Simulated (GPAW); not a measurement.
Planning a run of GPAW 26.7.0 on SnBr2 (P-3m1). The input:

```python
import json
import numpy as np
from gpaw.mpi import world
from gpaw.response.g0w0 import G0W0

gw = G0W0('full.gpw',
    filename='gw',
    kpts=[0, 1, 5],
    bands=(12, 16),
    ecut=65,
    nbands=126,
    integrate_gamma='WS',
    ppa=True)
gw.calculate()
res = {mode: {k: v for k, v in r.items() if k != 'sigma_eskwn'}
       for mode, r in gw.all_results.items()}

if world.rank == 0:
    with open('result.json', 'w') as f:
        json.dump(res, f, default=lambda x: x.tolist())
```

```sh
mpirun -n 4 gpaw python run.py
```

The stored states that it reads are on a 3×3×2 mesh. Symmetry: P-3m1, No. 164, trigonal system. Conventional cell: a = 4.330 Å, b = 4.330 Å, c = 6.560 Å, α = 90.00°, β = 90.00°, γ = 120.00°. Nearest to Sn lie 6 Br at 3.01 Å. Nearest to Br lie 3 Sn at 3.01 Å. Farther neighbours and most contacts between anions are not listed.

Q: How long will it take on 4 MPI ranks of Arm Neoverse V2, shared host, and how much memory?

It took 18 s; on shared hardware allow 8.8 s to 35 s. Peak host memory was 1.2 GiB.

The screening grows as filled bands × empty bands × pairs of k points, times the square of the screening basis for the matrix.

[Paths, hosts, dates, memory and timing lines, banners, echoed tables and standing remarks are left out of the program output.]

[Logs are printed without paths, hosts, clocks, repeated set-up lines and the standing remarks that a program may print on its own settings, such as how far it seeks lower states.]

[Runs of the session that timed out or met a known fault of the program may be left out.]

[Hosts, paths, dates, database ids (printed as entryN), source tags and the programs' standing remarks are cut or masked in the printed files.]
